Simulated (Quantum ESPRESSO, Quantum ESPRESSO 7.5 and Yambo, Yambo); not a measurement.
# WSeS (2H monolayer (Janus)): G0W0 with and without spin-orbit coupling

Wanted: the effect of spin-orbit coupling on the quasiparticle gap of WSeS (2H monolayer (Janus)).

Program: Quantum ESPRESSO 7.5 and Yambo 5.3.0. Level of theory: PBE and many-body steps on it, plane waves. Results are calculated unless marked as measured.

**What was measured.**

- Gap 1.84 eV: optical gap, neutral exciton emission from PL; photoluminescence; 300 K; monolayer (non-encapsulated monolayer on SiO2/Si) (“The Defects Genome of 2D Janus Transition Metal Dichalcogenides”, 2024, arxiv:2403.06165).

This is a report of a sequence of runs, with most program output left out.

### Step 1. Starting point

The cell holds 3 atoms: 1 W, 1 S and 1 Se. Cell: a = 3.253 Å, b = 3.253 Å, c = 16.000 Å, α = 90.0°, β = 90.0°, γ = 120.0°. Vacuum lies along c.

The structure was relaxed with PBE. The runs that relaxed it are not among those shown. Spin-orbit coupling is left out unless a step names it.

### Step 2. Empty states on the mesh, 6×6×1 mesh, 101 bands

This step: Quantum ESPRESSO 7.5; DFT, PBE, plane waves, norm-conserving pseudopotentials.

The sums over transitions need many empty states on a uniform mesh; this step solves for them.

File pw.in:

```
&control
  calculation = 'nscf'
  prefix = 'x'
  outdir = 'o'
  pseudo_dir = 'pseudo'
/
&system
  ibrav = 0
  nat = 3
  ntyp = 3
  ecutwfc = 104.0
  nbnd = 101
  force_symmorphic = .true.
/
&electrons
  conv_thr = 1e-9
  electron_maxstep = 80
  diago_full_acc = .true.
  diago_thr_init = 5e-6
/
ATOMIC_SPECIES
  W 183.84 W.upf
  S 32.06 S.upf
  Se 78.971 Se.upf
CELL_PARAMETERS angstrom
  3.2527335269 -0.0000000002 0.0000000000
  -1.6263667633 2.8169498662 0.0000000000
  0.0000000000 0.0000000000 16.0000000000
ATOMIC_POSITIONS crystal
  W 0.3333333333 0.6666666667 0.5036869203
  S 0.6666666667 0.3333333333 0.5997416286
  Se 0.6666666667 0.3333333333 0.3965714510
K_POINTS automatic
  6 6 1 0 0 0
```

On the command line:

```
> OMP_NUM_THREADS=1 mpirun -n 4 pw.x -nk 4 -in pw.in > pw.out
```

Run time: 38 s. Hardware: 4 MPI ranks of Arm Neoverse V1, shared host; peak memory 0.99 GiB.

Numbers from this step:

```
gap                                                           : 1.695 eV
k of the valence top                                          : 0.3333, 0.3333, 0
k of the conduction bottom                                    : 0.3333, 0.3333, 0
least direct gap                                              : 1.695 eV
k points computed                                             : 7
lowest point of the top converged band, above the valence top : 35.49 eV
```

On this mesh the gap is 1.695 eV.

The density comes from a self-consistent run that is not shown.

### Step 3. Conversion and set-up

This step: Yambo 5.3.0; conversion and set-up on PBE, plane waves, norm-conserving pseudopotentials.

The states are converted to the many-body program's format and the q mesh is built.

On the command line:

```
> (cd o/x.save; p2y > p2y.log; mv SAVE ../..); yambo > setup.log
```

### Step 4. Scalar-relativistic

Now the one-shot GW correction: screening in the RPA, then the self-energy of the levels asked for.

This step: G0W0 on PBE, plane waves, norm-conserving pseudopotentials.

File gw1.in:

```
HF_and_locXC
gw0
dyson
ppa
em1d
rim_cut
rim_w
RandQpts= 3000000
RandGvec= 100 RL
CUTGeo= "slab z"
RandGvecW= 9 RL
EXXRLvcs= 104 Ry
VXCRLvcs= 416 Ry
Chimod= "HARTREE"
% BndsRnXp
 1 | 101 |
%
NGsBlkXp= 8 Ry
% LongDrXp
 1 | 1 | 0 |
%
% GbndRnge
 1 | 101 |
%
DysSolver= "n"
ExtendOut
PPAPntXp= 27.21138 eV
% QPkrange
 7 | 7 | 21 | 24 |
 1 | 1 | 21 | 24 |
%
```

On the command line:

```
> OMP_NUM_THREADS=1 mpirun -n 4 yambo -F gw1.in -J gw1 -C gw1 > gw1.log
```

Numbers from this step:

* G0W0 gap on the points computed: 2.657 eV
* starting gap on the mesh: 1.695 eV
* k of the valence top: 0.3333, 0.3333, 0
* k of the conduction bottom: 0.3333, 0.3333, 0
* least direct G0W0 gap on the computed points: 2.657 eV
* Z at the valence top: 0.7539
* Z at the conduction bottom: 0.7507

The gap on the mesh goes from 1.70 eV to 2.66 eV, a correction of +0.96 eV.

### Step 5. Empty states on the mesh, 6×6×1 mesh, 202 bands

This step: Quantum ESPRESSO 7.5; DFT, PBE with spin-orbit coupling, plane waves, norm-conserving pseudopotentials.

pw.in: that of step 2 with these lines changed.

```diff
@@ -11,4 +11,6 @@
   ecutwfc = 104.0
-  nbnd = 101
+  nbnd = 202
   force_symmorphic = .true.
+  noncolin = .true.
+  lspinorb = .true.
 /
```

On the command line:

```
> OMP_NUM_THREADS=1 mpirun -n 4 pw.x -nk 4 -in pw.in > pw.out
```

Run time: 3.7 min. Hardware: 4 MPI ranks; peak memory 2.8 GiB.

Numbers from this step:

```yaml
gap: 1.429 eV
k_of_the_valence_top: 0.3333, 0.3333, 0
k_of_the_conduction_bottom: 0.3333, 0.3333, 0
least_direct_gap: 1.429 eV
k_points_computed: 7
lowest_point_of_the_top_converged_band_above_the_valence_top: 35.26 eV
```

On this mesh the gap is 1.429 eV.

The density comes from a self-consistent run that is not shown, made with spin-orbit coupling and fully relativistic files.

### Step 6. Conversion and set-up

This step: Yambo 5.3.0; conversion and set-up on PBE with spin-orbit coupling, plane waves, norm-conserving pseudopotentials.

On the command line:

```
> (cd o/x.save; p2y > p2y.log; mv SAVE ../..); yambo > setup.log
```

### Step 7. With spin-orbit coupling

This step: G0W0 on PBE with spin-orbit coupling, plane waves, norm-conserving pseudopotentials.

File gw3.in:

```
HF_and_locXC
gw0
dyson
ppa
em1d
rim_cut
rim_w
RandQpts= 3000000
RandGvec= 100 RL
CUTGeo= "slab z"
RandGvecW= 9 RL
EXXRLvcs= 104 Ry
VXCRLvcs= 416 Ry
Chimod= "HARTREE"
% BndsRnXp
 1 | 202 |
%
NGsBlkXp= 8 Ry
% LongDrXp
 1 | 1 | 0 |
%
% GbndRnge
 1 | 202 |
%
DysSolver= "n"
ExtendOut
PPAPntXp= 27.21138 eV
% QPkrange
 7 | 7 | 41 | 48 |
 1 | 1 | 41 | 48 |
%
```

On the command line:

```
> OMP_NUM_THREADS=1 mpirun -n 4 yambo -F gw3.in -J gw3 -C gw3 > gw3.log
```

Numbers from this step:

```yaml
g0w0_gap_on_the_points_computed: 2.405 eV
starting_gap_on_the_mesh: 1.429 eV
k_of_the_valence_top: 0.3333, 0.3333, 0
k_of_the_conduction_bottom: 0.3333, 0.3333, 0
least_direct_g0w0_gap_on_the_computed_points: 2.405 eV
z_at_the_valence_top: 0.7545
z_at_the_conduction_bottom: 0.7501
```

Against G0W0 in Yambo (6×6×1 mesh, 101 bands, screening to 108.8 eV, Godby-Needs plasmon pole), the gap moves by −0.252 eV.

### Step 8. Side by side

```tsv
run	mesh	bands	screening cutoff (eV)	DFT gap (eV)	gap on the mesh (eV)	direct (eV)
scalar-relativistic	6×6×1	101	108.8	1.695	2.657	2.657
with spin-orbit coupling	6×6×1	202	108.8	1.429	2.405	2.405
```

### Step 9. Outcome

```
scalar-relativistic      : 2.657 eV
with spin-orbit coupling : 2.405 eV
known limits             : not at the basis limit; no spin-orbit coupling in some runs
```

In words: With spin-orbit coupling: −0.252 eV against scalar-relativistic, −0.266 eV of it in the start. Against experiment, by with spin-orbit coupling: the direct gap of 2.40 eV lies +0.56 eV from the measured 1.84 eV (exciton, 300 K, 2024). An exciton line or allowed optical edge lies below the quasiparticle gap by the binding energy; a forbidden edge can push the onset above it. The computed sheet is free-standing; a substrate or cover screens it further and lowers both gap and binding, while the exciton line moves little. These are gaps on the mesh, at modest bands and cutoff. The calculation has static nuclei and no excitons; a measured gap holds zero-point and thermal motion, which mostly lowers it. Bands and cutoff are finite, so the gap is not at the basis limit. The miss can reach some tenths of an eV and take either sign; the mesh is an error of its own. In the G0W0 runs levels were corrected at 2 k points alone, so a gap called «on the mesh» is the least over those, and an edge elsewhere would be missed.

[Paths, hosts, dates, memory and timing lines, banners, echoed tables and standing remarks are left out of the program output.]

[Logs are printed without paths, hosts, clocks, repeated set-up lines and the standing remarks that a program may print on its own settings, such as how far it seeks lower states.]

[Runs of the session that timed out or met a known fault of the program may be left out.]

[Hosts, paths, dates, database ids (printed as entryN), source tags and the programs' standing remarks are cut or masked in the printed files.]
